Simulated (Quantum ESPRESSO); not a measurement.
# Collinear magnetic orders of NaFeO2 with Quantum ESPRESSO, part 2 of 3

Wanted: the moments of NaFeO2 and the energy of each order that was tried.

Quantum ESPRESSO 7.5; PBE with U = 4.5 eV on Fe d (ortho-atomic projectors); plane waves with GBRV 1.5 PBE potentials, no spin-orbit coupling.

So far, absolute magnetization (μB): step 2 (run 1, typed as ferro +) 5.00.

**3. Start 2: antiferro q=(1/2,1/2,1/2) +−**

The cell is doubled to 8 atoms to hold this order. The wavevector q is in fractions of the reciprocal vectors of the crystal's primitive cell, as the cells of these inputs are built from it; moments change sign between cells as cos(2π q·R).

pw.in

```
&CONTROL
  calculation = 'scf'
  prefix = 'pwscf'
  outdir = './tmp'
  pseudo_dir = './pseudo'
  disk_io = 'nowf'
/
&SYSTEM
  ibrav = 0
  celldm(1) = 8
  nat = 8
  ntyp = 4
  ecutwfc = 40
  ecutrho = 280
  nbnd = 49
  occupations = 'smearing'
  smearing = 'fd'
  degauss = 0.00367493
  nspin = 2
  starting_magnetization(1) = 0
  starting_magnetization(2) = 0.25
  starting_magnetization(3) = -0.25
  starting_magnetization(4) = 0
/
&ELECTRONS
  conv_thr = 1.6d-08
  electron_maxstep = 150
  mixing_beta = 0.3
/
ATOMIC_SPECIES
Na     22.9898 na_pbe_v1.5.uspp.F.UPF
Fe1    55.8450 fe_pbe_v1.5.uspp.F.UPF
Fe2    55.8450 fe_pbe_v1.5.uspp.F.UPF
O      15.9990 o_pbe_v1.2.uspp.F.UPF
CELL_PARAMETERS alat
   0.7129005952585    0.4115933505589    2.5213929318180
   0.0000000000000    0.4115933505589    2.5213929318180
   0.3564502976293   -0.2057966752795    2.5213929318180
ATOMIC_POSITIONS crystal
Na      0.0000000000    0.0000000000    0.0000000000
Na      0.5000000000    0.0000000000    0.0000000000
Fe1     0.7500000000    0.5000000000    0.5000000000
Fe2     0.2500000000    0.5000000000    0.5000000000
O       0.6174305800    0.7651388400    0.7651388400
O       0.1174305800    0.7651388400    0.7651388400
O       0.8825694200    0.2348611600    0.2348611600
O       0.3825694200    0.2348611600    0.2348611600
K_POINTS automatic
5 10 10 0 0 0
HUBBARD {ortho-atomic}
U Fe1-3d 4.5000
U Fe2-3d 4.5000
```

On the command line:

```sh
> OMP_NUM_THREADS=1 mpirun -n 4 pw.x -nk 4 -in pw.in > pw.out
```

The log of the run:

```text
[banner, memory and clock lines left out]
Program PWSCF v.7.5 starts

     Message from routine setup:
     using ibrav=0 with symmetry is DISCOURAGED, use correct ibrav instead

     bravais-lattice index     =            0
     lattice parameter (alat)  =       8.0000  a.u.
     unit-cell volume          =     568.1972 (a.u.)^3
     number of atoms/cell      =            8
     number of atomic types    =            4
     number of electrons       =        74.00
     number of Kohn-Sham states=           49
     kinetic-energy cutoff     =      40.0000  Ry
     charge density cutoff     =     280.0000  Ry
     scf convergence threshold =      1.6E-08
     mixing beta               =       0.3000
     number of iterations used =            8  plain     mixing
     Exchange-correlation= SLA  PW   PBE  PBE
                           (   1   4   3   4   0   0   0)
     Hubbard projectors: ortho-atomic
     Hubbard parameters of DFT+U (Dudarev formulation) in eV:
     U(Fe1-3d) =  4.5000
     U(Fe2-3d) =  4.5000

     Internal variables: lda_plus_u =T, lda_plus_u_kind = 0

     Internal variables: orbital_resolved =F, hub_pot_fix =F, apply_U = F

     celldm(1)=   8.000000  celldm(2)=   0.000000  celldm(3)=   0.000000
     celldm(4)=   0.000000  celldm(5)=   0.000000  celldm(6)=   0.000000

     crystal axes: (cart. coord. in units of alat)
               a(1) = (   0.712901   0.411593   2.521393 )
               a(2) = (   0.000000   0.411593   2.521393 )
               a(3) = (   0.356450  -0.205797   2.521393 )

     reciprocal axes: (cart. coord. in units 2 pi/alat)
               b(1) = (  1.402720  0.809861 -0.132202 )
               b(2) = ( -1.402720  0.809861  0.264404 )
               b(3) = ( -0.000000 -1.619722  0.264404 )

     PseudoPot. # 1 for Na read from file:
     na_pbe_v1.5.uspp.F.UPF
     Pseudo is Ultrasoft, Zval =  9.0

     PseudoPot. # 2 for Fe read from file:
     fe_pbe_v1.5.uspp.F.UPF
     Pseudo is Ultrasoft + core correction, Zval = 16.0

     PseudoPot. # 3 for Fe read from file:
     fe_pbe_v1.5.uspp.F.UPF
     Pseudo is Ultrasoft + core correction, Zval = 16.0

     PseudoPot. # 4 for O  read from file:
     o_pbe_v1.2.uspp.F.UPF
     Pseudo is Ultrasoft + core correction, Zval =  6.0

     atomic species   valence    mass     pseudopotential
     Na                9.00    22.98980     Na( 1.00)
     Fe1              16.00    55.84500     Fe( 1.00)
     Fe2              16.00    55.84500     Fe( 1.00)
     O                 6.00    15.99900     O ( 1.00)

     Starting magnetic structure
     atomic species   magnetization
     Na              0.000
     Fe1             0.250
     Fe2            -0.250
     O               0.000

     12 Sym. Ops., with inversion, found ( 6 have fractional translation)

   Cartesian axes

     site n.     atom                  positions (alat units)
         1        Na     tau(   1) = (   0.0000000   0.0000000   0.0000000  )
         2        Na     tau(   2) = (   0.3564503   0.2057967   1.2606965  )
         3        Fe1    tau(   3) = (   0.7129006   0.4115934   4.4124376  )
         4        Fe2    tau(   4) = (   0.3564503   0.2057967   3.1517412  )
         5        O      tau(   5) = (   0.7129006   0.4115934   5.4152164  )
         6        O      tau(   6) = (   0.3564503   0.2057967   4.1545200  )
         7        O      tau(   7) = (   0.7129006   0.4115934   3.4096588  )
         8        O      tau(   8) = (   0.3564503   0.2057967   2.1489624  )

     number of k points=    58  Fermi-Dirac smearing, width (Ry)=  0.0037
                       cart. coord. in units 2pi/alat
        k(    1) = (   0.0000000   0.0000000   0.0000000), wk =   0.0020000
        k(    2) = (  -0.0000000  -0.1619722   0.0264404), wk =   0.0120000
        k(    3) = (  -0.0000000  -0.3239443   0.0528808), wk =   0.0120000
        k(    4) = (  -0.0000000  -0.4859165   0.0793212), wk =   0.0120000
        k(    5) = (  -0.0000000  -0.6478887   0.1057616), wk =   0.0120000
        [... 53 further k-points ...]

     Dense  grid:    44957 G-vectors     FFT dimensions: ( 120, 120, 120)

     Smooth grid:    19467 G-vectors     FFT dimensions: (  90,  90,  90)

     Check: negative core charge=   -0.000029
     Generating pointlists ...
     new r_m :   0.2290 (alat units)  1.8318 (a.u.) for type    1
     new r_m :   0.2004 (alat units)  1.6029 (a.u.) for type    2
     new r_m :   0.2004 (alat units)  1.6029 (a.u.) for type    3
     new r_m :   0.2004 (alat units)  1.6029 (a.u.) for type    4

     Initial potential from superposition of free atoms

     starting charge      71.9874, renormalised to      74.0000

     STARTING HUBBARD OCCUPATIONS:

     =================== HUBBARD OCCUPATIONS ===================
     ------------------------ ATOM    3 ------------------------
     Tr[ns(  3)] (up, down, total) =   5.00000  0.00000  5.00000
     Atomic magnetic moment for atom   3 =   5.00000
     [... lines left out ...]
     ------------------------ ATOM    4 ------------------------
     Tr[ns(  4)] (up, down, total) =   0.00000  5.00000  5.00000
     Atomic magnetic moment for atom   4 =  -5.00000
     [... lines left out ...]
     Number of occupied Hubbard levels =   10.0000

     Atomic wfc used for Hubbard projectors are orthogonalized

     Starting wfcs are   52 randomized atomic wfcs

     Self-consistent Calculation

     iteration #  1     ecut=    40.00 Ry     beta= 0.30
     Davidson diagonalization with overlap
     ethr =  1.00E-02,  avg # of iterations =  3.7

     =================== HUBBARD OCCUPATIONS ===================
     ------------------------ ATOM    3 ------------------------
     Tr[ns(  3)] (up, down, total) =   4.96818  0.32804  5.29622
     Atomic magnetic moment for atom   3 =   4.64014
     [... lines left out ...]
     ------------------------ ATOM    4 ------------------------
     Tr[ns(  4)] (up, down, total) =   0.32804  4.96814  5.29619
     Atomic magnetic moment for atom   4 =  -4.64010
     [... lines left out ...]
     Number of occupied Hubbard levels =   10.5924

     total energy              =    -820.24457892 Ry
     estimated scf accuracy    <       1.95666576 Ry

     total magnetization       =    -0.00 Bohr mag/cell
     absolute magnetization    =     9.99 Bohr mag/cell

     iteration #  2     ecut=    40.00 Ry     beta= 0.30
     Davidson diagonalization with overlap
     ethr =  2.64E-03,  avg # of iterations =  2.0

     total energy              =    -820.54162854 Ry
     estimated scf accuracy    <       0.34048574 Ry

     total magnetization       =     0.00 Bohr mag/cell
     absolute magnetization    =     9.96 Bohr mag/cell

     [... further iterations left out ...]

     iteration # 11     ecut=    40.00 Ry     beta= 0.30
     Davidson diagonalization with overlap
     ethr =  4.75E-10,  avg # of iterations =  2.0

     total energy              =    -820.59115891 Ry
     estimated scf accuracy    <       0.00000005 Ry

     total magnetization       =    -0.00 Bohr mag/cell
     absolute magnetization    =     9.98 Bohr mag/cell

     iteration # 12     ecut=    40.00 Ry     beta= 0.30
     Davidson diagonalization with overlap
     ethr =  6.88E-11,  avg # of iterations =  2.2

     Magnetic moment per site  (integrated on atomic sphere of radius R)
     atom   1 (R=0.229)  charge=  8.0039  magn= -0.0000
     atom   2 (R=0.229)  charge=  8.0039  magn= -0.0000
     atom   3 (R=0.200)  charge= 13.1189  magn=  4.0090
     atom   4 (R=0.200)  charge= 13.1189  magn= -4.0090
     atom   5 (R=0.200)  charge=  5.6391  magn= -0.3056
     atom   6 (R=0.200)  charge=  5.6391  magn=  0.3056
     atom   7 (R=0.200)  charge=  5.6391  magn= -0.3056
     atom   8 (R=0.200)  charge=  5.6391  magn=  0.3056

     End of self-consistent calculation

     =================== HUBBARD OCCUPATIONS ===================
     ------------------------ ATOM    3 ------------------------
     Tr[ns(  3)] (up, down, total) =   4.98576  0.71932  5.70508
     Atomic magnetic moment for atom   3 =   4.26644
     [... lines left out ...]
     ------------------------ ATOM    4 ------------------------
     Tr[ns(  4)] (up, down, total) =   0.71932  4.98576  5.70508
     Atomic magnetic moment for atom   4 =  -4.26644
     [... lines left out ...]
     Number of occupied Hubbard levels =   11.4102

     Number of k-points >= 100: set verbosity='high' to print the bands.

     the Fermi energy is     9.6559 ev

!    total energy              =    -820.59115905 Ry
     estimated scf accuracy    <          6.6E-09 Ry
     smearing contrib. (-TS)   =      -0.00000000 Ry
     internal energy E=F+TS    =    -820.59115905 Ry

     The total energy is F=E-TS. E is the sum of the following terms:
     one-electron contribution =    -484.20144772 Ry
     hartree contribution      =     275.40408488 Ry
     xc contribution           =    -116.82631651 Ry
     ewald contribution        =    -495.16014260 Ry
     Hubbard energy            =       0.19266290 Ry

     total magnetization       =     0.00 Bohr mag/cell
     absolute magnetization    =     9.98 Bohr mag/cell

     convergence has been achieved in  12 iterations
```

Run time: 7.7 min. Hardware: 4 MPI ranks of Intel Xeon 6975P-C (Granite Rapids), shared host; peak memory 2.7 GiB; 31 min of CPU time.

Spin moment in the atom's sphere by atom:

```csv
atom,spin moment in the atom's sphere (μB)
Na1,0.00
Na2,0.00
Fe3,4.01
Fe4,-4.01
O5,-0.31
O6,0.31
O7,-0.31
O8,0.31
```

Read from the output:

```
smearing term TS       : 3.74e-9 eV
magnetization          : 0 μB
absolute magnetization : 9.984 μB
final state            : antiferromagnetic
```

**4. Start 3: antiferro q=(0,1/2,1/2) +−**

This order needs a doubled cell of 8 atoms.

pw.in

```
&CONTROL
  calculation = 'scf'
  prefix = 'pwscf'
  outdir = './tmp'
  pseudo_dir = './pseudo'
  disk_io = 'nowf'
/
&SYSTEM
  ibrav = 0
  celldm(1) = 8
  nat = 8
  ntyp = 4
  ecutwfc = 40
  ecutrho = 280
  nbnd = 49
  occupations = 'smearing'
  smearing = 'fd'
  degauss = 0.00367493
  nspin = 2
  starting_magnetization(1) = 0
  starting_magnetization(2) = 0.25
  starting_magnetization(3) = -0.25
  starting_magnetization(4) = 0
/
&ELECTRONS
  conv_thr = 1.6d-08
  electron_maxstep = 150
  mixing_beta = 0.3
/
ATOMIC_SPECIES
Na     22.9898 na_pbe_v1.5.uspp.F.UPF
Fe1    55.8450 fe_pbe_v1.5.uspp.F.UPF
Fe2    55.8450 fe_pbe_v1.5.uspp.F.UPF
O      15.9990 o_pbe_v1.2.uspp.F.UPF
CELL_PARAMETERS alat
   0.3564502976293    0.2057966752795    1.2606964659090
  -0.7129005952585    0.4115933505589    2.5213929318180
  -0.3564502976293   -0.2057966752795    2.5213929318180
ATOMIC_POSITIONS crystal
Na      0.0000000000    0.0000000000    0.0000000000
Na      0.0000000000    0.5000000000    0.0000000000
Fe1     0.5000000000    0.0000000000    0.5000000000
Fe2     0.5000000000    0.5000000000    0.5000000000
O       0.7651388400    0.0000000000    0.7651388400
O       0.7651388400    0.5000000000    0.7651388400
O       0.2348611600    0.0000000000    0.2348611600
O       0.2348611600    0.5000000000    0.2348611600
K_POINTS automatic
10 5 10 0 0 0
HUBBARD {ortho-atomic}
U Fe1-3d 4.5000
U Fe2-3d 4.5000
```

The log of the run:

```text
     [... lines left out ...]
Program PWSCF v.7.5 starts
     [... lines left out ...]
     number of atoms/cell      =            8
     [... lines left out ...]
     number of electrons       =        74.00
     number of Kohn-Sham states=           49
     kinetic-energy cutoff     =      40.0000  Ry
     charge density cutoff     =     280.0000  Ry
     scf convergence threshold =      1.6E-08
     [... lines left out ...]
      4 Sym. Ops., with inversion, found
     [... lines left out ...]
     number of k points=   156  Fermi-Dirac smearing, width (Ry)=  0.0037
     [... lines left out ...]
     iteration # 12     ecut=    40.00 Ry     beta= 0.30
     [... lines left out ...]
     Magnetic moment per site  (integrated on atomic sphere of radius R)
     atom   1 (R=0.229)  charge=  8.0038  magn=  0.0074
     atom   2 (R=0.229)  charge=  8.0038  magn= -0.0074
     atom   3 (R=0.200)  charge= 13.1182  magn=  3.9956
     atom   4 (R=0.200)  charge= 13.1182  magn= -3.9957
     atom   5 (R=0.200)  charge=  5.6384  magn= -0.0995
     atom   6 (R=0.200)  charge=  5.6384  magn=  0.0995
     atom   7 (R=0.200)  charge=  5.6384  magn= -0.0995
     atom   8 (R=0.200)  charge=  5.6384  magn=  0.0995
     [... lines left out ...]
     Tr[ns(  3)] (up, down, total) =   4.98119  0.72405  5.70525
     [... lines left out ...]
     Tr[ns(  4)] (up, down, total) =   0.72400  4.98119  5.70519
     [... lines left out ...]
     the Fermi energy is     9.7173 ev
!    total energy              =    -820.59190372 Ry
     estimated scf accuracy    <       0.00000001 Ry
     smearing contrib. (-TS)   =      -0.00000000 Ry
     [... lines left out ...]
     total magnetization       =    -0.00 Bohr mag/cell
     absolute magnetization    =     9.13 Bohr mag/cell
     convergence has been achieved in  12 iterations
```

Run time: 11 min. Hardware: 4 MPI ranks; peak memory 2 GiB.

Spin moment in the atom's sphere by atom:

```csv
atom,spin moment in the atom's sphere (μB)
Na1,0.01
Na2,-0.01
Fe3,4.00
Fe4,-4.00
O5,-0.10
O6,0.10
O7,-0.10
O8,0.10
```

This step gave:

| Quantity | Value |
| --- | --- |
| smearing term TS | 4.45e-10 eV |
| magnetization | 0 μB |
| absolute magnetization | 9.129 μB |
| final state | antiferromagnetic |

[end of part 2 of 3]

[Logs and program files are shortened in this print: banners, set-up blocks, solver, clock and traceback lines can be left out without a mark of their own.]

[Logs are printed without paths, hosts, clocks, repeated set-up lines and the standing remarks that a program may print on its own settings, such as how far it seeks lower states.]

[Hosts, paths, dates, database ids (printed as entryN), source tags and the programs' standing remarks are cut or masked in the printed files.]

[Where a cell is said to come from a database of computed structures, the database is the Materials Project.]
